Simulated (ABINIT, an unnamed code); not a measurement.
# HgS (P3_221): one GW calculation in two programs, part 2 of 2

Aim: repeat a many-body step on HgS (P3_221) in a second program.

ABINIT 10.8.3 and the unnamed code; PBE and many-body steps on it, plane waves. Known limits of the many-body steps: not at the basis limit; no spin-orbit coupling; coarse k mesh.

So far. Step 4 (ABINIT, norm-conserving, Godby-Needs plasmon pole): The gap on the mesh goes from 1.69 eV to 2.76 eV, a correction of +1.07 eV. Step 5 (unnamed code, norm-conserving, Godby-Needs plasmon pole): Against G0W0 in ABINIT (3×3×2 mesh, 240 bands, screening to 141.5 eV, Godby-Needs plasmon pole), the gap moves by +0.029 eV.

## (6) the unnamed code, PAW, contour deformation

This step: G0W0 on PBE, plane waves, PAW.

Input file input.yaml:

```yaml
crystal:
  lattice:
    - [4.4307081365, 0.0, 0.0]
    - [-2.2153540683, 3.837105803, 0.0]
    - [0.0, 0.0, 9.745591]
  atoms:
    - { symbol: Hg, position: [0.24155, 0.0, 0.6666666667] }
    - { symbol: Hg, position: [0.75845, 0.75845, 0.0] }
    - { symbol: Hg, position: [0.0, 0.24155, 0.3333333333] }
    - { symbol: S, position: [0.543488, 0.0, 0.1666666667] }
    - { symbol: S, position: [0.456512, 0.456512, 0.5] }
    - { symbol: S, position: [0.0, 0.543488, 0.8333333333] }
kpoints:
  mp_grid: { grid: [3, 3, 2] }
hamiltonian:
  xc: pbe
scf:
  occupations: { method: fixed }
gw:
  n_empty_bands: 201
  ecut_chi: 141.5
  qp_bands: [v2, c2]
  qp_kpoints: [[0.0, 0.0, 0.5], [0.0, 0.0, 0.0]]
  screening: { model: contour_deformation }
```

Started as:

```bash
$ dft run input.yaml --threads 16 --pin off --max-ram 29491MiB --backend cpu --events-out ev --progress --plain --runs-dir out
```

Numbers of over 12 decimals in the logs are rounded to 6 here.

Log:

```text
[...]
Crystal: 6 atoms, lattice volume = 165.686 Å³
Basis set: ecut = 420 eV, 3267 PW (Γ)
Bands: 47, of which v1, the nominal top of the filled ones, is band 39 counted from 1 (38 counted from 0)
Symmetry: 6 space group operations
[...]
k-points: 6 of 18 (time reversal used)
[...]
SCF iter   1: F=—  HF=-44147.408844 eV  |F-HF|=—  |Δ(HF+E_count)|=         —  Δρ=1.46e-3  dr2=4.13e-3  ethr=1.77e-3  ⟨swp⟩=5.0  Hψ=1051  notcnv=0  defer=32
[...]
SCF iter   6: F=-44147.409199 eV  HF=-44147.409199 eV  |F-HF|=3.36e-8  |Δ(HF+E_count)|=   3.75e-7  Δρ=3.66e-6  dr2=2.77e-8  ethr=1.28e-10  ⟨swp⟩=10.0  Hψ=1102  notcnv=0
SCF 1 converged in 6 iterations: F = -44147.409199 eV  dr2 = 2.77e-8
[...]
NSCF: frozen V_eff on 6 k-points
G₀W₀ screening: q 1/6
[... further progress lines ...]
[...]
SCF converged after 6 iterations
Free energy (F): -44147.409199 eV
[...]
Internal energy: -44147.409199 eV  (E = F + TS)
E sigma→0 (E₀):  -44147.409199 eV
Fermi energy:    6.499362 eV
[...]
--- Band table (eV; the first three rows and the last of 6) ---
  k-point 0: bands = [... 35 lower, 5.2881, 6.3985, 6.4874, 6.4874, 8.1896, 9.9442, 9.9442, 11.1740, ... 4 higher]
  k-point 1: bands = [... 35 lower, 5.3596, 6.4342, 6.4994, 6.4994, 8.9686, 8.9686, 9.7275, 11.0401, ... 4 higher]
  k-point 2: bands = [... 35 lower, 5.0776, 5.6533, 6.0476, 6.2448, 9.1453, 9.5420, 10.1123, 10.2869, ... 4 higher]
  k-point 5: bands = [... 35 lower, 4.7833, 5.2106, 5.2106, 5.9975, 9.5654, 9.9297, 9.9297, 11.3997, ... 4 higher]
--- G₀W₀: contour deformation, 7 samples at zero and on the imaginary axis and 1 off it, 18 q-points, 201 empty bands' worth ---
[...]
0    38      6.4874   -19.9951     2.8111   -16.7461  0.7295     6.0453     6.0496  root
     0    39      6.4874   -19.9951     2.8111   -16.7461  0.7295     6.0453     6.0496  root
     0    40      8.1896   -14.4153    -2.6872   -17.6540  0.7684     8.7449     8.7410  root
     0    41      9.9442    -9.6513    -3.6107   -13.7483  0.7717    10.4354    10.4304  root
     1    38      6.4994   -20.1363     2.8201   -16.8724  0.7298     6.0513     6.0556  root
     1    39      6.4994   -20.1363     2.8201   -16.8724  0.7298     6.0513     6.0556  root
     1    40      8.9686   -13.0639    -3.2312   -16.9158  0.7637     9.5959     9.5893  root
     1    41      8.9686   -13.0639    -3.2312   -16.9158  0.7637     9.5959     9.5893  root
```

Run time: 25 s. Hardware: 16 threads of AMD EPYC 7R43, shared host; peak memory 1.9 GiB.

This step gave:

| Item | Value |
| --- | --- |
| G0W0 gap on the points computed | 2.685 eV |
| starting gap on the mesh | 1.690 eV |
| Z at the valence top | 0.7298 |
| Z at the conduction bottom | 0.7684 |
| k of the valence top | 0, 0, -0.5 |
| k of the conduction bottom | 0, 0, 0 |
| gap by the linearised equation | 2.694 eV |

Against G0W0 in ABINIT (3×3×2 mesh, 240 bands, screening to 141.5 eV, Godby-Needs plasmon pole), the gap moves by −0.078 eV.

## (7) the unnamed code, norm-conserving, contour deformation

This step: G0W0 on PBE, plane waves, norm-conserving pseudopotentials.

input.yaml, as its differences from that of step 6:

```diff
@@ -16,2 +16,3 @@
   xc: pbe
+  pseudopotentials: { kind: nc, accuracy: standard }
 scf:
@@ -24 +25,4 @@
   screening: { model: contour_deformation }
+  pair_densities: pseudo
+basis:
+  ecutwfc: 789.13
```

Log:

```text
[...]
Crystal: 6 atoms, lattice volume = 165.686 Å³
Basis set: ecut = 789.13 eV, 8355 PW (Γ)
Bands: 47, of which v1, the nominal top of the filled ones, is band 39 counted from 1 (38 counted from 0)
Symmetry: 6 space group operations
[...]
k-points: 6 of 18 (time reversal used)
[...]
0    40      8.1950   -11.2278    -2.7206   -14.4170  0.7668     8.6663     8.6635  root
     0    41      9.9511    -7.6391    -3.6251   -11.6636  0.7705    10.3540    10.3506  root
     1    38      6.5131   -17.5941     2.8026   -14.2220  0.7281     5.9362     5.9435  root
     1    39      6.5131   -17.5941     2.8026   -14.2220  0.7281     5.9362     5.9435  root
     1    40      8.9726   -10.1384    -3.2512   -13.8909  0.7622     9.4780     9.4739  root
     1    41      8.9726   -10.1384    -3.2512   -13.8909  0.7622     9.4780     9.4739  root
[key lines of the parts left out:]
SCF converged after 8 iterations
Free energy (F): -14500.983872 eV
Fermi energy:    6.513063 eV
```

It took 30 s on 16 threads; peak memory 3.4 GiB; 6.8 min of CPU time.

This step gave:

```
G0W0 gap on the points computed : 2.720 eV
starting gap on the mesh        : 1.682 eV
k of the valence top            : 0, 0, -0.5
k of the conduction bottom      : 0, 0, 0
gap by the linearised equation  : 2.730 eV
```

Against G0W0 in the unnamed code (3×3×2 mesh, 240 bands, screening to 141.5 eV, contour deformation), the gap moves by +0.035 eV.

## (8) The runs together

Times are wall times on the hardware named with each run, good to a factor of about two. A run's time includes the screening step that it read.

```csv
run,mesh,bands,screening cutoff (eV),DFT gap (eV),gap on the mesh (eV),direct (eV),ε∞ used,time
"ABINIT, norm-conserving, Godby-Needs plasmon pole",3×3×2,240,141.5,1.689,2.763,2.772,6.31,-
"unnamed code, norm-conserving, Godby-Needs plasmon pole",3×3×2,240,141.5,1.682,2.792,-,6.58,19 s
"unnamed code, PAW, contour deformation",3×3×2,240,141.5,1.690,2.685,-,6.57,25 s
"unnamed code, norm-conserving, contour deformation",3×3×2,240,141.5,1.682,2.720,-,6.58,30 s
```

## (9) Results

| Quantity | Value |
| --- | --- |
| ABINIT, norm-conserving, Godby-Needs plasmon pole | 2.763 eV |
| unnamed code, norm-conserving, Godby-Needs plasmon pole | 2.792 eV |
| unnamed code, PAW, contour deformation | 2.685 eV |
| unnamed code, norm-conserving, contour deformation | 2.720 eV |
| known limits | not at the basis limit; no spin-orbit coupling; coarse k mesh |

unnamed code, norm-conserving, Godby-Needs plasmon pole lies +0.029 eV from ABINIT, norm-conserving, Godby-Needs plasmon pole; the starts differ by −0.007 eV and the shifts by +0.036 eV. The unnamed code, PAW, contour deformation lies −0.078 eV from ABINIT, norm-conserving, Godby-Needs plasmon pole; the starts differ by +0.001 eV and the shifts by −0.079 eV. The unnamed code solves the quasiparticle equation for its root while ABINIT linearises it; linearised, the unnamed code gives 2.694 eV, −0.069 eV from ABINIT. The unnamed code, norm-conserving, contour deformation lies −0.043 eV from ABINIT, norm-conserving, Godby-Needs plasmon pole; the starts differ by −0.007 eV and the shifts by −0.036 eV. The unnamed code solves the quasiparticle equation for its root while ABINIT linearises it; linearised, the unnamed code gives 2.730 eV, −0.033 eV from ABINIT. Rows with PAW differ in potentials and in the treatment of core-valence exchange; only pairs with norm-conserving files and the same frequency model test the programs themselves. The unnamed code builds its density on the GW mesh itself and its time holds the whole chain; ABINIT read a density from a denser mesh. Bands and cutoff are finite, so the gap is not at the basis limit. The miss can reach some tenths of an eV and take either sign; the mesh is an error of its own. In the G0W0 runs levels were corrected at 2 k points alone, so a gap called «on the mesh» is the least over those, and an edge elsewhere would be missed. The 3×3×2 mesh is coarse for this cell (its supercell is 13 Å along the shortest edge). The RPA ε∞ on it, from the PBE start, is 6.04 and 7.65; such meshes misread the long-range screening, most where the gap is narrow. The many-body steps are scalar-relativistic: spin-orbit coupling is not in them.

[Paths, hosts, dates, memory and timing lines, banners, echoed tables and standing remarks are left out of the program output.]

[Logs are printed without paths, hosts, clocks, repeated set-up lines and the standing remarks that a program may print on its own settings, such as how far it seeks lower states.]

[Runs of the session that timed out or met a known fault of the program may be left out.]

[Hosts, paths, dates, database ids (printed as entryN), source tags and the programs' standing remarks are cut or masked in the printed files.]

[G0W0 gaps are taken among the corrected bands and points alone; a level outside them can change the order at an edge.]

[Where the unnamed code stands beside ABINIT at settings called matched, ABINIT's density can come from a denser mesh and the files from another edition; pairs whose starting gaps differed by over 0.03 eV were left out, so agreement reads better than it is.]
